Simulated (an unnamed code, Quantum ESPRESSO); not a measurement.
# Optical response of a layer of SnSeS (model structure)

Aim: how much light one layer of SnSeS (model structure) absorbs, and at which energies. The cell was made here by substitution or stacking, whether or not such a phase is known. The cell is first relaxed with the unnamed code.

Program: Quantum ESPRESSO 7.5. Level of theory: DFT, PBE, plane waves with norm-conserving potentials (PseudoDojo), scalar-relativistic, independent-particle optical response without local fields and without the non-local commutator. Results are calculated unless marked as measured.

### Step 1. The starting structure

The cell holds 3 atoms: 1 Sn, 1 Se and 1 S. Cell: a = 3.317 Å, b = 3.317 Å, c = 29.354 Å, α = 90.0°, β = 90.0°, γ = 120.0°. All Ti replaced by Sn in a single layer of TiSeS. Vacuum lies along c. The height across the vacuum is the one that the program set for its solve, not the one typed.

### Step 2. Relaxation

The structure was built or cut out here, so it is relaxed before any spectrum is computed.

This step: DFT, PBE, plane-wave PAW, default files, scalar-relativistic, relaxation (unnamed code).

input.yaml

```yaml
crystal:
  lattice:
    - [3.3170257316, 2.9e-09, 0.0]
    - [-1.6585128683, 2.8726285471, 0.0]
    - [0.0, 0.0, 18.92030911]
  atoms:
    - { symbol: Sn, position: [0.0, 0.0, 0.49346447] }
    - { symbol: Se, position: [0.6666666667, 0.3333333333, 0.57338539] }
    - { symbol: S, position: [0.3333333333, 0.6666666667, 0.42661461] }
  periodic: [true, true, false]
kpoints:
  mp_grid: { grid: [8, 8, 1] }
scf:
  occupations: { method: fermi_dirac, width: 0.05 }
hamiltonian:
  xc: pbe
output:
  forces: true
  stress: true
relax:
  f_tol: 0.02
  max_steps: 50
  cell: {}
```

Command:

```
$ dft run input.yaml --threads 4 --pin off --max-ram 8192MiB --backend cpu --events-out ev --progress --plain --runs-dir out
```

Numbers of over 12 decimals in the logs are rounded to 6 here.

Output:

```text
Warning: crystal.periodic: the lattice vector that does not repeat stood 0.000° off the slab's normal, 18.920 Å along it as the deck builds it. The run solves the slab on a vector along the normal, 29.354 Å long, with every atom where it was (on the deck's vector they left 16.14 Å outside them, and the widest stretch free of ions among them is 1.51 Å). A fractional position that the run reports is one of the run's ce [...]
crystal.periodic: the lattice vector that does not repeat stood 0.000° off the slab's normal, 18.920 Å along it as the deck builds it. The run solves the slab on a vector along the normal, 29.354 Å long, with every atom where it was (on the deck's vector they left 16.14 Å outside them, and the widest stretch free of ions among them is 1.51 Å). A fractional position that the run reports is one of the run's cell, which [...]
Engine: dft, aarch64-unknown-linux-gnu
Pseudopotentials: kind: paw
Pseudopotential: Sn, paw, valence charge 14, recommended cutoff 420 eV (normal), Sn.paw
Pseudopotential: Se, paw, valence charge 16, recommended cutoff 420 eV (normal), Se.paw
Pseudopotential: S, paw, valence charge 6, recommended cutoff 420 eV (normal), S.paw
Functional definition: PBE
  parameter kappa = 0.804
  parameter beta = 0.066725
  exchange = pbe_x(kappa = kappa, mu = beta*pi^2/3)
  correlation = pbe_c(beta = beta)
Crystal: 3 atoms, lattice volume = 279.701 Å³
Basis set: ecut = 420 eV, 5535 PW (Γ), exchange–correlation on 48×48×400 points (8 copies of the dense FFT grid, shifted against one another)
Bands: 22, of which v1, the nominal top of the filled ones, is band 18 counted from 1 (17 counted from 0)
Symmetry: 6 space group operations
Space group: P3m1 (ITA 156), of the structure as read, at distance tolerance 6.5e-5 Å
k-points: 10 of 64 (time reversal used)
Non-local potential: Sn, projectors of the file, l = 0: 2, l = 1: 2, l = 2: 2, l = 3: 2
Non-local potential: Se, projectors of the file, l = 0: 2, l = 1: 2, l = 2: 3, l = 3: 1
Non-local potential: S, projectors of the file, l = 0: 2, l = 1: 2, l = 2: 2
PAW form: soft (Blöchl's): semilocal exchange-correlation on the pseudo side does not see the compensation charge
PAW one-centre angular grid: Sn, 590 points (default); XC on 64 Gauss nodes
PAW one-centre angular grid: Se, 590 points (default); XC on 64 Gauss nodes
PAW one-centre angular grid: S, 110 points (default); XC on 64 Gauss nodes
Initial density: superposition of atomic densities (neutral atoms: chi_scale 0, normalization atom), corrected by the library's trained network
Initial wavefunctions: pseudopotential atomic-orbital guess
Functional: x = pbe(κ = 0.804, μ = 0.219515), c = pbe(β = 0.066725)
SCF iter   1: F=—  HF=-12393.472242 eV  |F-HF|=—  |Δ(HF+E_count)|=         —  Δρ=1.73e-3  dr2=7.97e-2  ethr=1.77e-3  ⟨swp⟩=16.8  Hψ=2039  notcnv=0
preconditioner: auto → Resta (q_TF=auto, 1.939 Å⁻¹)  ε∞=1.4  [insulator: Δε(μ)=1.020 eV  Ē_g=17.205 eV  σ=0.050 eV  W_gap=1.00  n_scr=18 (ndim 8)  ℏωp=11.3 eV  f_vac=0.776  D(μ)=0.00/eV (n_scr^D=0)  ε∞_Penn≈1.4  vacuum switching on, ρ_ref=2.1e-2 e/Å³]
SCF iter   2: F=—  HF=-12393.496861 eV  |F-HF|=—  |Δ(HF+E_count)|=   2.46e-2  Δρ=2.88e-3  dr2=2.85e-1  ethr=2.21e-4  ⟨swp⟩=6.4  Hψ=666  notcnv=0  recentre
SCF iter   3: F=—  HF=-12393.462255 eV  |F-HF|=—  |Δ(HF+E_count)|=   3.46e-2  Δρ=6.99e-4  dr2=1.48e-3  ethr=2.21e-4  ⟨swp⟩=5.4  Hψ=503  notcnv=0
SCF iter   4: F=—  HF=-12393.464557 eV  |F-HF|=—  |Δ(HF+E_count)|=   2.30e-3  Δρ=6.43e-4  dr2=2.01e-3  ethr=4.11e-6  ⟨swp⟩=4.2  Hψ=656  notcnv=0
SCF iter   5: F=—  HF=-12393.464001 eV  |F-HF|=—  |Δ(HF+E_count)|=   5.56e-4  Δρ=2.85e-4  dr2=3.61e-4  ethr=4.11e-6  ⟨swp⟩=2.4  Hψ=413  notcnv=0
SCF iter   6: F=—  HF=-12393.463906 eV  |F-HF|=—  |Δ(HF+E_count)|=   9.49e-5  Δρ=1.06e-4  dr2=9.51e-5  ethr=1.00e-6  ⟨swp⟩=3.3  Hψ=501  notcnv=0
SCF iter   7: F=—  HF=-12393.463829 eV  |F-HF|=—  |Δ(HF+E_count)|=   7.72e-5  Δρ=4.59e-5  dr2=8.21e-6  ethr=2.64e-7  ⟨swp⟩=3.0  Hψ=360  notcnv=0
SCF iter   8: F=—  HF=-12393.463827 eV  |F-HF|=—  |Δ(HF+E_count)|=   1.69e-6  Δρ=9.84e-6  dr2=4.70e-7  ethr=2.28e-8  ⟨swp⟩=3.5  Hψ=530  notcnv=0
SCF iter   9: F=-12393.463827 eV  HF=-12393.463827 eV  |F-HF|=4.90e-9  |Δ(HF+E_count)|=   1.36e-7  Δρ=1.29e-6  dr2=3.15e-9  ethr=2.78e-10  ⟨swp⟩=8.2  Hψ=1131  notcnv=0
SCF 1 converged in 9 iterations: F = -12393.463827 eV  dr2 = 3.15e-9
  greatest PAW one-centre occupation: 1.000 electrons in one spin orbital (limit 2), on the Se atom at site 1 (counted from 0), in its partial waves of l = 2
relax step   1: F+E_penalty+E_count = -12393.46382732 eV  Δ(F+E_penalty+E_count) = +0.000e0 eV  max|allowed force component| = 6.389e0 eV/Å  Δτ_max = 0.0000 Å  P = +32.986 N/m  Ω = 279.701 Å³  fix = [c, alpha, beta]  reactions: c +0.000 N/m  (9 SCF iters, dr2 threshold 1.00e-7 eV, accepted)
Crystal: 3 atoms, lattice volume = 290.807 Å³
Basis set: ecut = 420 eV, 5739 PW (Γ), exchange–correlation on 48×48×400 points (8 copies of the dense FFT grid, shifted against one another)
Initial density: handed on by an earlier stage of this run
Initial wavefunctions: those handed on with the density
iter 1 solved again at ethr=4.00e-4 eV; its pass at ethr=3.10e-3 eV (dr2=1.44e-1 eV) is discarded
SCF iter   1: F=—  HF=-12395.350911 eV  |F-HF|=—  |Δ(HF+E_count)|=         —  Δρ=5.67e-3  dr2=1.44e-1  ethr=4.00e-4  ⟨swp⟩=2.0  Hψ=1908  notcnv=0
preconditioner: auto → LDOS  [insulator: Δε(μ)=0.213 eV  Ē_g=16.327 eV  σ=0.050 eV  W_gap=0.78  n_scr=16 (ndim 8)  ℏωp=11.1 eV  f_vac=0.763  D(μ)=0.30/eV (n_scr^D=4)  ε∞_Penn≈1.5  β→1.0]
SCF iter   2: F=—  HF=-12395.376822 eV  |F-HF|=—  |Δ(HF+E_count)|=   2.59e-2  Δρ=4.40e-3  dr2=2.70e-1  ethr=4.00e-4  ⟨swp⟩=5.5  Hψ=686  notcnv=0
SCF iter   3: F=—  HF=-12395.314815 eV  |F-HF|=—  |Δ(HF+E_count)|=   6.20e-2  Δρ=1.07e-3  dr2=1.25e-2  ethr=4.00e-4  ⟨swp⟩=4.1  Hψ=469  notcnv=0
SCF iter   4: F=—  HF=-12395.312947 eV  |F-HF|=—  |Δ(HF+E_count)|=   1.87e-3  Δρ=2.82e-4  dr2=3.62e-4  ethr=3.48e-5  ⟨swp⟩=3.0  Hψ=470  notcnv=0
SCF iter   5: F=—  HF=-12395.312967 eV  |F-HF|=—  |Δ(HF+E_count)|=   1.99e-5  Δρ=8.81e-5  dr2=1.52e-4  ethr=1.00e-6  ⟨swp⟩=3.7  Hψ=456  notcnv=0
SCF iter   6: F=—  HF=-12395.312852 eV  |F-HF|=—  |Δ(HF+E_count)|=   1.15e-4  Δρ=3.66e-5  dr2=8.47e-6  ethr=4.21e-7  ⟨swp⟩=2.4  Hψ=275  notcnv=0
SCF iter   7: F=—  HF=-12395.312853 eV  |F-HF|=—  |Δ(HF+E_count)|=   6.87e-7  Δρ=1.22e-5  dr2=4.34e-7  ethr=2.35e-8  ⟨swp⟩=3.2  Hψ=423  notcnv=0
SCF iter   8: F=-12395.312853 eV  HF=-12395.312853 eV  |F-HF|=1.13e-8  |Δ(HF+E_count)|=   1.45e-7  Δρ=2.31e-6  dr2=8.83e-9  ethr=8.33e-10  ⟨swp⟩=7.6  Hψ=1045  notcnv=0
[...]
preconditioner: auto → none  [insulator: Δε(μ)=0.560 eV  Ē_g=16.042 eV  σ=0.050 eV  W_gap=0.99  n_scr=16 (ndim 8)  ℏωp=10.6 eV  f_vac=0.768  D(μ)=0.01/eV (n_scr^D=0)  ε∞_Penn≈1.4]
SCF iter   2: F=—  HF=-12396.069207 eV  |F-HF|=—  |Δ(HF+E_count)|=   5.21e-5  Δρ=1.95e-3  dr2=1.17e-1  ethr=1.25e-4  ⟨swp⟩=4.9  Hψ=515  notcnv=0  recentre
SCF iter   3: F=—  HF=-12396.063918 eV  |F-HF|=—  |Δ(HF+E_count)|=   5.29e-3  Δρ=1.65e-3  dr2=6.20e-2  ethr=1.25e-4  ⟨swp⟩=4.7  Hψ=515  notcnv=0
SCF iter   4: F=—  HF=-12396.056139 eV  |F-HF|=—  |Δ(HF+E_count)|=   7.78e-3  Δρ=4.68e-4  dr2=6.62e-4  ethr=1.25e-4  ⟨swp⟩=3.1  Hψ=349  notcnv=0
SCF iter   5: F=—  HF=-12396.056210 eV  |F-HF|=—  |Δ(HF+E_count)|=   7.16e-5  Δρ=2.48e-4  dr2=1.42e-4  ethr=1.84e-6  ⟨swp⟩=3.6  Hψ=508  notcnv=0
SCF iter   6: F=—  HF=-12396.056164 eV  |F-HF|=—  |Δ(HF+E_count)|=   4.58e-5  Δρ=7.01e-5  dr2=2.07e-5  ethr=3.94e-7  ⟨swp⟩=3.3  Hψ=419  notcnv=0
SCF iter   7: F=—  HF=-12396.056166 eV  |F-HF|=—  |Δ(HF+E_count)|=   1.68e-6  Δρ=1.81e-5  dr2=7.69e-7  ethr=5.75e-8  ⟨swp⟩=3.2  Hψ=408  notcnv=0
SCF iter   8: F=-12396.056167 eV  HF=-12396.056167 eV  |F-HF|=2.17e-8  |Δ(HF+E_count)|=   6.07e-7  Δρ=3.69e-6  dr2=3.34e-8  ethr=8.33e-10  ⟨swp⟩=7.4  Hψ=1099  notcnv=0
SCF 3 converged in 8 iterations: F = -12396.056167 eV  dr2 = 3.34e-8
relax step   3: F+E_penalty+E_count = -12396.05616678 eV  Δ(F+E_penalty+E_count) = -7.433e-1 eV  max|allowed force component| = 8.149e-1 eV/Å  Δτ_max = 0.0231 Å  P = +8.186 N/m  Ω = 319.728 Å³  energy of the carried Pulay correction = -5.496e-3 eV  fix = [c, alpha, beta]  reactions: c +0.000 N/m  (8 SCF iters, dr2 threshold 3.00e-7 eV, accepted)
[...]
relax step   4: F+E_penalty+E_count = -12396.34958655 eV  Δ(F+E_penalty+E_count) = -2.934e-1 eV  max|allowed force component| = 2.144e-1 eV/Å  Δτ_max = 0.0187 Å  P = +2.164 N/m  Ω = 349.004 Å³  energy of the carried Pulay correction = -9.077e-3 eV  fix = [c, alpha, beta]  reactions: c +0.000 N/m  (8 SCF iters, dr2 threshold 3.00e-7 eV, accepted)
[...]
relax step   5: F+E_penalty+E_count = -12396.37769602 eV  Δ(F+E_penalty+E_count) = -2.811e-2 eV  max|allowed force component| = 4.234e-2 eV/Å  Δτ_max = 0.0056 Å  P = +0.400 N/m  Ω = 360.405 Å³  energy of the carried Pulay correction = -1.038e-2 eV  fix = [c, alpha, beta]  reactions: c +0.000 N/m  (7 SCF iters, dr2 threshold 3.00e-7 eV, accepted)
[...]
relax step   6: F+E_penalty+E_count = -12396.37853995 eV  Δ(F+E_penalty+E_count) = -8.439e-4 eV  max|allowed force component| = 4.923e-3 eV/Å  Δτ_max = 0.0006 Å  P = +0.000 N/m  Ω = 363.153 Å³  energy of the carried Pulay correction = -1.069e-2 eV  fix = [c, alpha, beta]  reactions: c +0.000 N/m  (6 SCF iters, dr2 threshold 2.45e-7 eV, accepted)
[...]
relax step   7: F+E_penalty+E_count = -12396.38982768 eV  Δ(F+E_penalty+E_count) = -1.129e-2 eV  max|allowed force component| = 1.127e-2 eV/Å  Δτ_max = 0.0000 Å  P = +0.116 N/m  Ω = 363.153 Å³  fix = [c, alpha, beta]  reactions: c +0.000 N/m  stress off target by 1.16e-1 N/m on what of the cell is left free  SCF on the basis re-selected at this cell (its energy is not comparable with the rows above)  (9 SCF iters)
[...]
relax step   8: F+E_penalty+E_count = -12396.38994828 eV  Δ(F+E_penalty+E_count) = -1.206e-4 eV  max|allowed force component| = 5.023e-3 eV/Å  Δτ_max = 0.0027 Å  P = +0.019 N/m  Ω = 364.169 Å³  energy of the carried Pulay correction = -4.708e-5 eV  fix = [c, alpha, beta]  reactions: c +0.000 N/m  (6 SCF iters, dr2 threshold 2.05e-8 eV, accepted)
iter 1 solved again at ethr=3.27e-7 eV; its pass at ethr=3.10e-3 eV (dr2=1.18e-4 eV) is discarded
SCF iter   1: F=—  HF=-12396.388551 eV  |F-HF|=—  |Δ(HF+E_count)|=         —  Δρ=5.13e-5  dr2=2.07e-7  ethr=3.27e-7  ⟨swp⟩=5.6  Hψ=2515  notcnv=0
preconditioner: auto → none  [insulator: Δε(μ)=0.968 eV  Ē_g=9.398 eV  σ=0.050 eV  W_gap=1.00  n_scr=16 (ndim 8)  ℏωp=7.8 eV  f_vac=0.769  D(μ)=0.00/eV (n_scr^D=0)  ε∞_Penn≈1.7]
SCF iter   2: F=—  HF=-12396.389436 eV  |F-HF|=—  |Δ(HF+E_count)|=   8.84e-4  Δρ=2.57e-5  dr2=5.13e-8  ethr=5.74e-10  ⟨swp⟩=4.5  Hψ=629  notcnv=0
SCF iter   3: F=—  HF=-12396.389981 eV  |F-HF|=—  |Δ(HF+E_count)|=   5.45e-4  Δρ=1.57e-6  dr2=1.72e-8  ethr=1.43e-10  ⟨swp⟩=3.9  Hψ=392  notcnv=0
SCF iter   4: F=—  HF=-12396.389987 eV  |F-HF|=—  |Δ(HF+E_count)|=   6.41e-6  Δρ=1.48e-6  dr2=6.59e-8  ethr=4.79e-11  ⟨swp⟩=3.4  Hψ=368  notcnv=0  recentre
SCF iter   5: F=—  HF=-12396.389987 eV  |F-HF|=—  |Δ(HF+E_count)|=   1.87e-7  Δρ=7.69e-7  dr2=4.99e-9  ethr=4.79e-11  ⟨swp⟩=2.3  Hψ=276  notcnv=0
SCF iter   6: F=—  HF=-12396.389990 eV  |F-HF|=—  |Δ(HF+E_count)|=   3.12e-6  Δρ=1.84e-7  dr2=4.08e-10  ethr=1.39e-11  ⟨swp⟩=2.8  Hψ=303  notcnv=0
SCF iter   7: F=—  HF=-12396.389990 eV  |F-HF|=—  |Δ(HF+E_count)|=   3.42e-7  Δρ=7.46e-8  dr2=3.30e-11  ethr=1.13e-12  ⟨swp⟩=3.0  Hψ=391  notcnv=0
SCF iter   8: F=-12396.389990 eV  HF=-12396.389990 eV  |F-HF|=6.86e-9  |Δ(HF+E_count)|=   3.73e-8  Δρ=2.11e-8  dr2=1.94e-12  ethr=1.00e-12  ⟨swp⟩=9.0  Hψ=1242  notcnv=0
SCF 9 converged in 8 iterations: F = -12396.389990 eV  dr2 = 1.94e-12
relax step   9: F+E_penalty+E_count = -12396.38999026 eV  Δ(F+E_penalty+E_count) = -4.197e-5 eV  max|allowed force component| = 5.017e-3 eV/Å  Δτ_max = 0.0000 Å  P = +0.019 N/m  Ω = 364.169 Å³  fix = [c, alpha, beta]  reactions: c +0.000 N/m  stress off target by 1.85e-2 N/m on what of the cell is left free  SCF on the basis re-selected at this cell (its energy is not comparable with the rows above)  (8 SCF iters)
basis re-selected at this cell: Δ(F+E_penalty+E_count) = -4.197e-5 eV, ΔP = -0.000 N/m vs the last step (what re-selecting the basis moved, of the pressure what is left beyond the Pulay correction that the steps carried, after the strain that the cell walked since its last selection, with what the two solves' SCF thresholds leave and, on support functions, any second-order correction that the steps lacked; it is no m [...]
SCF converged after 8 iterations
Free energy (F): -12396.389990 eV
Harris-Foulkes:  -12396.389990 eV  (|F-HF|=6.86e-9)
Internal energy: -12396.389981 eV  (E = F + TS)
E sigma→0 (E₀):  -12396.389986 eV
Entropy (-TS):   -0.000009 eV (-0.003 meV/atom)
Fermi energy:    -5.745869 eV
--- Per-component energies (eV) ---
  E_band       = -979.954659
  E_kinetic    = 410.980811
  E_local      = -59437.099796  (includes V_loc(G=0)·N_el)
  E_nonlocal   = -597.911570
  E_hartree    = 29536.310687
  E_xc         = -581.412946
  E_vxc        = -278.843120  (∫ρ·V_xc dr)
  E_paw        = -6653.327698  (= ΣΔE_a)
  E_vpaw       = -149.701787  (= ΣTr[D̂ρ^β])
  E_aug_tail   = -0.000608  (compensation charges beyond the density's cutoff)
  E_ewald      = 24926.071139
  E_smearing   = -0.000009  (= −TS)
  E_closure    = 0.000000  (closes the sum)
  Σ components = -12396.389990   (vs F -12396.389990, Δ=0.00e0)
--- Forces (eV/Å), atoms counted from 1 ---
  atom   1  Sn    -0.00000000    -0.00000000    -0.00501696
  atom   2  Se    -0.00000000    -0.00000000     0.00277480
  atom   3  S      0.00000000     0.00000000     0.00224242
  max |Σ_I F_I| component: 2.61e-7 eV/Å
--- 2D stress c σ (N/m, compression-positive) ---
        0.018501      -0.000000       0.000000
       -0.000000       0.018501       0.000000
        0.000000       0.000000       0.000000
  P = ½ c Tr σ = 0.0185 N/m
--- Relaxed structure (7 steps of the walk, 7 accepted, 2 SCFs on fresh bases) ---
  F+E_penalty+E_count = -12396.38999026 eV   max|allowed force component| = 5.017e-3 eV/Å   (the final SCF, on the basis selected at the relaxed cell)
  cell:  # Å, volume = 364.1695 Å³
    - [3.784893, 3.3014869649722385e-9, 0]
    - [-1.892446, 3.277813, 0]
    - [0, 0, 29.353897]
  atoms:
    - { symbol: Sn, position: [-1.943941705028878e-19, 5.310947527012826e-19, 0.319095] }
    - { symbol: Se, position: [0.666667, 0.333333, 0.374107] }
    - { symbol: S, position: [0.333333, 0.666667, 0.269423] }
```

The job ended after 16 s (4 threads of Arm Neoverse V1, shared host; peak memory 0.61 GiB; 61 s of CPU time).

With the open boundary the program solves in a cell lengthened to 29.4 Å along the normal; volumes below are of that cell.

The steps of the relaxation:

```csv
step,energy less that of the first step (eV),largest force component (eV/Å),volume (Å³)
1,0.0000,6.3894,279.70
2,-1.8490,1.8447,290.81
3,-2.5923,0.8149,319.73
4,-2.8858,0.2144,349.00
5,-2.9139,0.0423,360.40
6,-2.9147,0.0049,363.15
7*,-2.9260,0.0113,363.15
8,-2.9261,0.0050,364.17
9*,-2.9262,0.0050,364.17
```

Relaxation steps marked * repeat the geometry before them on a plane-wave basis chosen anew for their cell, so energy and pressure can jump there.

The run keeps the 6 symmetry operations that it works with, so distortions that break them were not tested.

```csv
cell as run,before,after,change
a (Å),3.317,3.785,+14.1 %
b (Å),3.317,3.785,+14.1 %
```

The atoms that moved most (Å, along periodic axes as changes of fractional coordinates times the final cell, across vacuum about the mean position):

```csv
atom,dx,dy,dz,length
S3,0.000,0.000,-0.163,0.163
Se2,0.000,0.000,0.133,0.133
Sn1,0.000,0.000,0.030,0.030
```

The relaxed structure:

```
Sn Se S
1.0
     3.78489    0.00000    0.00000
    -1.89245    3.27781    0.00000
     0.00000    0.00000   29.35390
Sn Se S
1 1 1
Direct
  0.00000 0.00000 0.31909
  0.66667 0.33333 0.37411
  0.33333 0.66667 0.26942
```

The relaxation ends with a largest force component of 0.0050 eV/Å.

(Continued in part 2 of 4.)

[Machine, clock, banner and «Message from routine» lines are left out of the logs.]

[Logs are printed without paths, hosts, clocks, repeated set-up lines and the standing remarks that a program may print on its own settings, such as how far it seeks lower states.]

[Hosts, paths, dates, database ids (printed as entryN), source tags and the programs' standing remarks are cut or masked in the printed files.]
